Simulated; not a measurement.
## Bands by layer and vacuum level of monolayer T-TiS2

Wanted: the bands by layer, the work function or ionisation potential, and valence spectra of monolayer T-TiS2.

Calculated with an electronic-structure code; DFT, PBEsol, plane-wave PAW, default files, scalar-relativistic.

The database entry behind the starting cell is an old determination (1949), so it need not match the best structure at ambient conditions.

### 1. Starting point

It takes space group P-3m1 (No. 164, trigonal). Conventional cell: a = 3.412 Å, b = 3.412 Å, c = 5.695 Å, α = 90.00°, β = 90.00°, γ = 120.00°. Nearest to Ti lie 6 S at 2.43 Å. Nearest to S lie 3 Ti at 2.43 Å. Farther neighbours and most contacts between anions are not listed.

Coordinates:

```cif
data_structure
_symmetry_space_group_name_H-M 'P 1'
_symmetry_Int_Tables_number 1
_cell_length_a 3.4120
_cell_length_b 3.4120
_cell_length_c 5.6950
_cell_angle_alpha 90.000
_cell_angle_beta 90.000
_cell_angle_gamma 120.000
_cell_volume 57.42
loop_
_atom_site_label
_atom_site_type_symbol
_atom_site_fract_x
_atom_site_fract_y
_atom_site_fract_z
_atom_site_occupancy
Ti1 Ti 0.00000 0.00000 0.00000 1
S2 S 0.66667 0.33333 0.75000 1
S3 S 0.33333 0.66667 0.25000 1
```

### 2. The crystal that the slab is cut from

The crystal itself, as given and without relaxation, is the reference for what the surface changes.

Contents of input.yaml:

```yaml
crystal:
  lattice:
    - [3.412, 0.0, 0.0]
    - [-1.706, 2.9548786777, 0.0]
    - [0.0, 0.0, 5.695]
  atoms:
    - { symbol: Ti, position: [0.0, 0.0, 0.0] }
    - { symbol: S, position: [0.6666666667, 0.3333333333, 0.75] }
    - { symbol: S, position: [0.3333333333, 0.6666666667, 0.25] }
kpoints:
  mp_grid: { grid: [12, 12, 6] }
scf:
  occupations: { method: fermi_dirac, width: 0.02 }
  n_extra_bands: 12
hamiltonian:
  xc: pbesol
  pseudopotentials: { kind: paw }
output:
  forces: true
  stress: true
  efg: { contact_densities: true }
  dos:
    projected: true
    de: 0.05
    e_range: [-30, 12]
    nscf_kmesh: { grid: [12, 12, 8] }
```

Started as:

```
$ dft run input.yaml --threads 4 --pin off --max-ram 10240MiB --backend cpu --events-out ev --progress --plain --runs-dir out
```

Numbers of over 12 decimals in the logs are rounded to 6 here.

Output:

```text
scf.n_extra_bands = 12 over 12 filled bands (N_el = 24.0): the run solves 24 bands
Engine: dft, x86_64-unknown-linux-gnu
Pseudopotentials: kind: paw
Pseudopotential: Ti, paw, valence charge 12, recommended cutoff 420 eV (normal), Ti.paw
Pseudopotential: S, paw, valence charge 6, recommended cutoff 420 eV (normal), S.paw
Functional definition: PBEsol
  exchange = pbesol_x
  correlation = pbesol_c
Crystal: 3 atoms, lattice volume = 57.417 Å³
Basis set: ecut = 420 eV, 1123 PW (Γ), exchange–correlation on 48×48×80 points (8 copies of the dense FFT grid, shifted against one another)
Bands: 24, of which v1, the nominal top of the filled ones, is band 12 counted from 1 (11 counted from 0)
Symmetry: 12 space group operations
Space group: P-3m1 (ITA 164), of the structure as read, at distance tolerance 3.9e-5 Å
k-points: 100 of 864
Non-local potential: Ti, projectors of the file, l = 0: 3, l = 1: 2, l = 2: 3, l = 3: 1
Non-local potential: S, projectors of the file, l = 0: 2, l = 1: 2, l = 2: 2
PAW form: soft (Blöchl's): semilocal exchange-correlation on the pseudo side does not see the compensation charge
PAW frozen core: Ti, regenerated for the run's functional, and the local potential with it (the file was generated under x = pbe(κ = 0.804, μ = 0.219515), c = pbe(β = 0.066725))
PAW frozen core: S, regenerated for the run's functional, and the local potential with it (the file was generated under x = pbe(κ = 0.804, μ = 0.219515), c = pbe(β = 0.066725))
PAW one-centre angular grid: Ti, 590 points (default); XC on 64 Gauss nodes
PAW one-centre angular grid: S, 110 points (default); XC on 64 Gauss nodes
Initial density: superposition of atomic densities (neutral atoms: chi_scale 0, normalization atom), corrected by the library's trained network
Initial wavefunctions: pseudopotential atomic-orbital guess
Functional: x = pbesol(κ = 0.804, μ = 0.123457), c = pbesol(β = 0.046)
SCF iter   1: F=—  HF=-4247.724565 eV  |F-HF|=—  |Δ(HF+E_count)|=         —  Δρ=4.54e-3  dr2=1.30e-2  ethr=1.77e-3  ⟨swp⟩=5.8  Hψ=11739  notcnv=0  defer=46
preconditioner: auto → Kerker (q_TF=auto, 2.359 Å⁻¹)  [metal: Δε(μ)=0.011 eV  Ē_g=11.664 eV  σ=0.020 eV  W_gap=0.14  n_scr=10 (ndim 8)  ℏωp=19.6 eV  f_vac=0.009  D(μ)=0.76/eV (n_scr^D=2)]
SCF iter   2: F=—  HF=-4247.721719 eV  |F-HF|=—  |Δ(HF+E_count)|=   2.85e-3  Δρ=2.66e-3  dr2=5.37e-3  ethr=5.41e-5  ⟨swp⟩=2.0  Hψ=3724  notcnv=0  defer=675
SCF iter   3: F=—  HF=-4247.720628 eV  |F-HF|=—  |Δ(HF+E_count)|=   1.09e-3  Δρ=5.96e-4  dr2=2.69e-4  ethr=2.24e-5  ⟨swp⟩=2.0  Hψ=2962  notcnv=0  defer=675
SCF iter   4: F=—  HF=-4247.720649 eV  |F-HF|=—  |Δ(HF+E_count)|=   2.03e-5  Δρ=1.82e-4  dr2=3.14e-5  ethr=1.12e-6  ⟨swp⟩=2.0  Hψ=2526  notcnv=0  defer=675
SCF iter   5: F=—  HF=-4247.720650 eV  |F-HF|=—  |Δ(HF+E_count)|=   1.13e-6  Δρ=4.76e-5  dr2=5.47e-6  ethr=1.31e-7  ⟨swp⟩=2.1  Hψ=2324  notcnv=0  defer=675
SCF iter   6: F=—  HF=-4247.720651 eV  |F-HF|=—  |Δ(HF+E_count)|=   7.73e-7  Δρ=2.01e-5  dr2=9.76e-7  ethr=2.28e-8  ⟨swp⟩=2.6  Hψ=2264  notcnv=0  defer=675
SCF iter   7: F=-4247.720651 eV  HF=-4247.720651 eV  |F-HF|=6.62e-10  |Δ(HF+E_count)|=   7.92e-9  Δρ=3.77e-6  dr2=1.35e-8  ethr=4.17e-10  ⟨swp⟩=7.5  Hψ=11792  notcnv=0
SCF 1 converged in 7 iterations: F = -4247.720651 eV  dr2 = 1.35e-8
  greatest PAW one-centre occupation: 0.999 electrons in one spin orbital (limit 2), on the Ti atom at site 0 (counted from 0), in its partial waves of l = 0
NSCF: frozen V_eff on 131 k-points
SCF converged after 7 iterations
Free energy (F): -4247.720651 eV
Harris-Foulkes:  -4247.720651 eV  (|F-HF|=6.62e-10)
Internal energy: -4247.719756 eV  (E = F + TS)
E sigma→0 (E₀):  -4247.720203 eV
Entropy (-TS):   -0.000895 eV (-0.298 meV/atom)
Fermi energy:    7.711776 eV
--- Per-component energies (eV) ---
  E_band       = -215.432683
  E_kinetic    = 483.720808
  E_local      = -1567.925617  (includes V_loc(G=0)·N_el)
  E_nonlocal   = 64.320691
  E_hartree    = 639.582997
  E_xc         = -289.200834
  E_vxc        = -296.577102  (∫ρ·V_xc dr)
  E_paw        = -2189.379744  (= ΣΔE_a)
  E_vpaw       = -178.139416  (= ΣTr[D̂ρ^β])
  E_aug_tail   = 0.000126  (compensation charges beyond the density's cutoff)
  E_ewald      = -1389.101467
  E_core_change = 0.263283  (= ΣΔE_core)
  E_smearing   = -0.000895  (= −TS)
  E_closure    = -0.000000  (closes the sum)
  Σ components = -4247.720651   (vs F -4247.720651, Δ=0.00e0)
--- Forces (eV/Å), atoms counted from 1 ---
  atom   1  Ti    -0.00000000     0.00000000     0.00000000
  atom   2  S      0.00000000    -0.00000000     0.28227699
  atom   3  S     -0.00000000     0.00000000    -0.28227699
  max |Σ_I F_I| component: 1.85e-17 eV/Å
--- Stress (GPa, compression-positive) ---
       -4.043500       0.000000       0.000000
        0.000000      -4.043500      -0.000000
        0.000000      -0.000000      -2.561441
  P = ⅓ Tr σ = -3.5495 GPa (-35.495 kbar)
--- PAW observables at the nuclei: V_zz in 10²¹ V/m², potentials from the cell's mean, atoms counted from 1 ---
  atom   1  Ti V_zz =    -2.082536   η = 0.0000   by run symmetry: allowed
            electrostatic potential = -2524.846431 V   contact ρ = 56639.818500 e/Å³
  atom   2  S  V_zz =    -1.069245   η = 0.0000   by run symmetry: allowed
            electrostatic potential = -1633.624057 V   contact ρ = 19702.946330 e/Å³
  atom   3  S  V_zz =    -1.069245   η = 0.0000   by run symmetry: allowed
            electrostatic potential = -1633.624057 V   contact ρ = 19702.946330 e/Å³
--- Band table (eV; the first three rows and the last of 100) ---
  k-point 0: bands = [... 8 lower, 4.9536, 7.7116, 7.8111, 7.8111, 8.1912, 8.1912, 8.5942, 11.1839, ... 8 higher]
  k-point 1: bands = [... 8 lower, 4.9646, 7.0613, 7.7644, 7.7644, 8.1871, 8.1871, 8.8889, 11.2602, ... 8 higher]
  k-point 2: bands = [... 8 lower, 4.9872, 5.9705, 7.6753, 7.6753, 8.1775, 8.1775, 9.1302, 11.4136, ... 8 higher]
  k-point 99: bands = [... 8 lower, 3.8726, 4.6646, 5.5340, 5.5340, 8.8676, 9.1666, 9.1666, 11.3775, ... 8 higher]
```

Elapsed: 8.2 s, on 4 threads of Intel Xeon at 2.70GHz, shared host; peak memory 0.49 GiB.

Reading the cycles: dr2 is the Hartree energy of the density residual (eV), the measure of convergence; HF is the Harris–Foulkes estimate of the energy, which meets the free energy F at convergence.

This step gave:

* free energy: -4247.7207 eV
* energy at zero smearing: -4247.7202 eV
* smearing term TS: 8.95e-4 eV
* Fermi energy: 7.712 eV
* symmetry operations: 12
* pressure: -3.549 GPa
* zero of energy: Fermi level
* share of occupied states in no projected shell: 0.0096 of the occupied states in the window
* DOS at the Fermi level: 0.2128 states/eV/cell

The DOS has structure finer than the step of the table below, so its rows give means over 1 eV, whole bins alone (the curve runs from -15.2 to 10.8 eV). Peaks (eV: height): total -11.8: 7.61, -2.7: 9.45, 1.6: 7.83, 1.8: 6.77; S 3p -4.4: 3.67, -2.7: 5.88, -1.4: 2.47, 3.3: 1.55; Ti 3d -2.7: 3.30, 0.7: 3.50, 1.6: 6.78, 1.8: 5.60; S 3s -11.8: 6.85; Ti 4s -13.2: 0.243, 8.2: 0.423, 9.4: 0.289, 10.2: 0.191.

* holds the states left over by the projection beside any projected weight of its own. The DOS by E, zero at the Fermi level; means over each step; values in states/eV/cell:

```csv
E (eV),total,S 3p,Ti 3d,S 3s,Ti 4s,Ti 4p*
-14,0.0555,4.7e-4,2.7e-5,0.0319,0.0229,7.1e-5
-13,0.797,0.0205,0.00837,0.548,0.215,0.00410
-12,3.15,0.0522,0.224,2.75,0.0949,0.0204
-11,0,0,0,0,0,0
-10,0,0,0,0,0,0
-9,0,0,0,0,0,0
-8,0,0,0,0,0,0
-7,0,0,0,0,0,0
-6,0,0,0,0,0,0
-5,1.32,0.945,0.229,0.0274,0.105,0.0147
-4,2.43,1.84,0.395,0.0702,0.0838,0.0407
-3,3.84,2.56,1.11,0.0655,0.0447,0.0615
-2,2.64,2.04,0.472,0.0647,0.0193,0.0491
-1,1.57,1.28,0.240,0.0194,0.00373,0.0274
0,0.778,0.267,0.476,0.0108,0.00605,0.0179
1,2.63,0.496,2.05,0.0167,0.0140,0.0466
2,2.79,0.427,2.30,0.00896,0.0338,0.0224
3,2.43,0.858,1.37,0.0709,0.00424,0.120
4,1.57,0.550,0.870,0.0747,0.00914,0.0687
5,3.0e-4,0,0,0,6.5e-6,2.9e-4
6,0.317,0.00974,0.00582,0.00284,0.0148,0.284
7,1.71,0.0864,0.0274,0.0334,0.221,1.34
8,2.29,0.129,0.0349,0.0856,0.359,1.68
9,2.54,0.0828,0.0311,0.0244,0.156,2.25
10,2.74,0.0685,0.0247,0.0203,0.137,2.48
```

Recipe: projected DOS times atomic cross section and asymmetry factor (linear light, 0° from the polarisation), occupied states only, Fermi edge at 20 K, a Lorentzian width of 0.05 eV growing by 0.03 eV per eV of binding energy, and a resolution of 0.45 eV. Curves are cut 10 eV under the photon energy, above any shell that the free atom's threshold puts out of reach, or at the lower edge of the window: 10.9 eV at 21.2 eV, 15.2 eV at 40.8 eV, 15.2 eV at 60 eV, 15.2 eV at 1486.7 eV and 15.2 eV at 9251.7 eV. Matrix elements of the solid and inelastic losses aren't modelled, nor non-dipole terms, which matter above 3 keV.

How the area divides among the shells (%):

```csv
shell,21.2 eV,40.8 eV,60 eV,1486.7 eV,9251.7 eV
Ti 4s,0.2,0.9,0.7,2.5,4.8
Ti 3d,21.2,69.1,51.6,2.7,0.1
S 3s,0.0,18.9,18.6,65.1,90.0
S 3p,78.6,11.1,29.1,29.6,5.0
```

At this lattice the functional leaves a pressure of -3.5 GPa, which narrows the bands against the functional's own equilibrium. At the Fermi level the DOS is 0.21 states/eV a cell, and on the broadened curves Ti 3d holds 53 % of the total there.

### 3. Relaxing the atoms

System of this step: TiS2. The cell holds 3 atoms: 2 S and 1 Ti. Its edges and angles: a = 3.412 Å, b = 3.412 Å, c = 17.848 Å, α = 90.0°, β = 90.0°, γ = 120.0°. It derives from TiS2. How the cell was made: sheets cut from a layered crystal; 1 sheet. Regions: L1, 1 atom (1 S); L2, 1 atom (1 Ti); L3, 1 atom (1 S). Vacuum lies along c.

The cut or typed positions aren't at rest, and spectra shift with geometry, so the relaxation comes first. A dispersion term is on.

Contents of input.yaml:

```yaml
crystal:
  lattice:
    - [3.412, 0.0, 0.0]
    - [-1.706, 2.954878678, 0.0]
    - [0.0, 0.0, 17.8475]
  atoms:
    - { symbol: S, position: [0.333333333, 0.666666667, 0.579773077] }
    - { symbol: Ti, position: [0.0, 0.0, 0.5] }
    - { symbol: S, position: [0.666666667, 0.333333333, 0.420226923] }
kpoints:
  mp_grid: { grid: [6, 6, 1] }
scf:
  occupations: { method: fermi_dirac, width: 0.02 }
  n_extra_bands: 8
hamiltonian:
  xc: pbesol
  pseudopotentials: { kind: paw }
  dispersion: d3bj
output:
  forces: true
  write_potential: true
  volumetric_format: []
relax:
  f_tol: 0.03
  max_steps: 45
```

Output:

```text
[...]
Crystal: 3 atoms, lattice volume = 179.939 Å³
Basis set: ecut = 420 eV, 3551 PW (Γ), exchange–correlation on 48×48×240 points (8 copies of the dense FFT grid, shifted against one another)
Bands: 20, of which v1, the nominal top of the filled ones, is band 12 counted from 1 (11 counted from 0)
Symmetry: 12 space group operations
[...]
k-points: 7 of 36
[...]
SCF iter   1: F=—  HF=-4248.245623 eV  |F-HF|=—  |Δ(HF+E_count)|=         —  Δρ=2.89e-3  dr2=1.89e-2  ethr=1.77e-3  ⟨swp⟩=8.7  Hψ=913  notcnv=0
[...]
SCF iter   6: F=-4248.242990 eV  HF=-4248.242990 eV  |F-HF|=7.01e-8  |Δ(HF+E_count)|=   3.86e-7  Δρ=5.27e-6  dr2=4.98e-8  ethr=8.06e-9  ⟨swp⟩=9.1  Hψ=925  notcnv=0
SCF 1 converged in 6 iterations: F = -4248.242990 eV  dr2 = 4.98e-8
[...]
relax step   1: F+E_penalty+E_count = -4248.24299036 eV  Δ(F+E_penalty+E_count) = +0.000e0 eV  max|allowed force component| = 3.231e-1 eV/Å  Δτ_max = 0.0000 Å  (6 SCF iters, dr2 threshold 2.25e-5 eV, accepted)
[...]
iter 1 solved again at ethr=1.83e-5 eV; its pass at ethr=3.10e-3 eV (dr2=4.38e-3 eV) is discarded
[...]
SCF iter   4: F=-4248.252803 eV  HF=-4248.252806 eV  |F-HF|=2.52e-6  |Δ(HF+E_count)|=   7.39e-7  Δρ=5.12e-5  dr2=5.57e-6  ethr=2.72e-8  ⟨swp⟩=12.4  Hψ=1146  notcnv=0
SCF 2 converged in 4 iterations: F = -4248.252803 eV  dr2 = 5.57e-6
relax step   2: F+E_penalty+E_count = -4248.25280316 eV  Δ(F+E_penalty+E_count) = -9.813e-3 eV  max|allowed force component| = 2.827e-2 eV/Å  Δτ_max = 0.0328 Å  (4 SCF iters, dr2 threshold 6.52e-6 eV, accepted)
[...]
SCF iter   3: F=-4248.252807 eV  HF=-4248.252807 eV  |F-HF|=2.19e-7  |Δ(HF+E_count)|=   2.17e-7  Δρ=5.85e-6  dr2=6.24e-8  ethr=4.17e-10  ⟨swp⟩=9.0  Hψ=944  notcnv=0
SCF 3 converged in 3 iterations: F = -4248.252807 eV  dr2 = 6.24e-8
relax step   3: F+E_penalty+E_count = -4248.25280693 eV  Δ(F+E_penalty+E_count) = -3.768e-6 eV  max|allowed force component| = 2.840e-2 eV/Å  Δτ_max = 0.0000 Å  (3 SCF iters, accepted)
NSCF: frozen V_eff on 7 k-points
the band table was solved once a step of the walk had ended and its energy, with any forces and stress, was formed, with the checks that follow a solve (1264 applications of the Hamiltonian). They found nothing against the state; the energy, forces and stress were not computed again (output.eigenvalues in the input reference)
WARN: The input density's exchange-correlation potential varies sharply where the density is thin. Do not read a vacuum level from v_tot or v_xc, or from such a field of the output density. On a cell that repeats whose density bears no net charge and no dipole along the vacuum's axis use v_es (v_loc + v_h of the components); under efield.dipole_correction with no amplitude use v_es + v_field, which holds any external [...]
SCF converged after 3 iterations
Free energy (F): -4248.252807 eV
[...]
Internal energy: -4248.250155 eV  (E = F + TS)
E sigma→0 (E₀):  -4248.251481 eV
Entropy (-TS):   -0.002652 eV (-0.884 meV/atom)
Fermi energy:    -1.449631 eV
[...]
--- Forces (eV/Å), atoms counted from 1 ---
  atom   1  S      0.00000000    -0.00000000     0.02839760
  atom   2  Ti     0.00000000     0.00000000     0.00000000
  atom   3  S     -0.00000000     0.00000000    -0.02839760
  max |Σ_I F_I| component: 4.63e-18 eV/Å
--- Band table (eV; the first three rows and the last of 7) ---
  k-point 0: bands = [... 8 lower, -4.3859, -2.8375, -1.4735, -1.4735, -1.0985, -1.0985, -0.3567, 2.2675, ... 4 higher]
  k-point 1: bands = [... 8 lower, -4.2753, -3.3275, -2.3979, -2.3727, -0.9546, -0.2513, 0.0668, 1.4947, ... 4 higher]
  k-point 2: bands = [... 8 lower, -4.7332, -4.2056, -2.9192, -2.8715, -1.2730, 0.0121, 0.3278, 1.9281, ... 4 higher]
  k-point 6: bands = [... 8 lower, -5.5914, -4.1278, -3.8709, -3.8709, -0.4578, 0.1338, 0.1338, 1.7968, ... 4 higher]
--- Relaxed structure (3 steps of the walk, 3 accepted, 0 SCFs on fresh bases) ---
  F+E_penalty+E_count = -4248.25280693 eV   max|allowed force component| = 2.840e-2 eV/Å
  atoms:
    - { symbol: S, position: [0.333333, 0.666667, 0.577936] }
    - { symbol: Ti, position: [0, 0.0, 0.5] }
    - { symbol: S, position: [0.666667, 0.333333, 0.422064] }
```

The job ended after 2.8 s (4 threads; peak memory 0.47 GiB; 7.7 s of CPU time).

Relaxation path:

```csv
step,energy less that of the first step (eV),largest force component (eV/Å)
1,0.0000,0.3231
2,-0.0098,0.0283
3,-0.0098,0.0284
```

The run keeps the 12 symmetry operations that it works with, so distortions that break them were not tested.

The atoms that moved most (Å):

```csv
atom,dx,dy,dz,length
S1,0.000,0.000,-0.033,0.033
S3,0.000,0.000,0.033,0.033
```

The relaxed structure:

```xyz
3
Lattice="3.4120 0.0000 0.0000 -1.7060 2.9549 0.0000 0.0000 0.0000 17.8475" Properties=species:S:1:pos:R:3
S     0.0000    1.9699   10.3147
Ti    0.0000    0.0000    8.9238
S     1.7060    0.9850    7.5328
```

A gap read on the k-mesh alone can miss the band edges.

Numbers from this step:

| Item | Value |
| --- | --- |
| free energy | -4248.2528 eV |
| energy at zero smearing | -4248.2515 eV |
| smearing term TS | 0.002652 eV |
| Fermi energy | -1.450 eV |
| gap on the k-mesh | 0.05780 eV |
| ionisation potential, upper face | 5.791 eV |
| upper vacuum level less the lowest empty level (Kohn–Sham affinity) | 5.733 eV |
| ionisation potential, lower face | 5.791 eV |

The relaxation ends 3.3 meV an atom lower, with a largest force component of 0.028 eV/Å.

[end of part 1 of 3]

[Logs are printed without paths, hosts, clocks, repeated set-up lines and the standing remarks that a program may print on its own settings, such as how far it seeks lower states.]

[Hosts, paths, dates, database ids (printed as entryN), source tags and the programs' standing remarks are cut or masked in the printed files.]

[Maps of the electrostatic potential energy from the program leave out the sawtooth potential of an applied field or a dipole correction, so their vacuum need not be flat; work functions include it.]
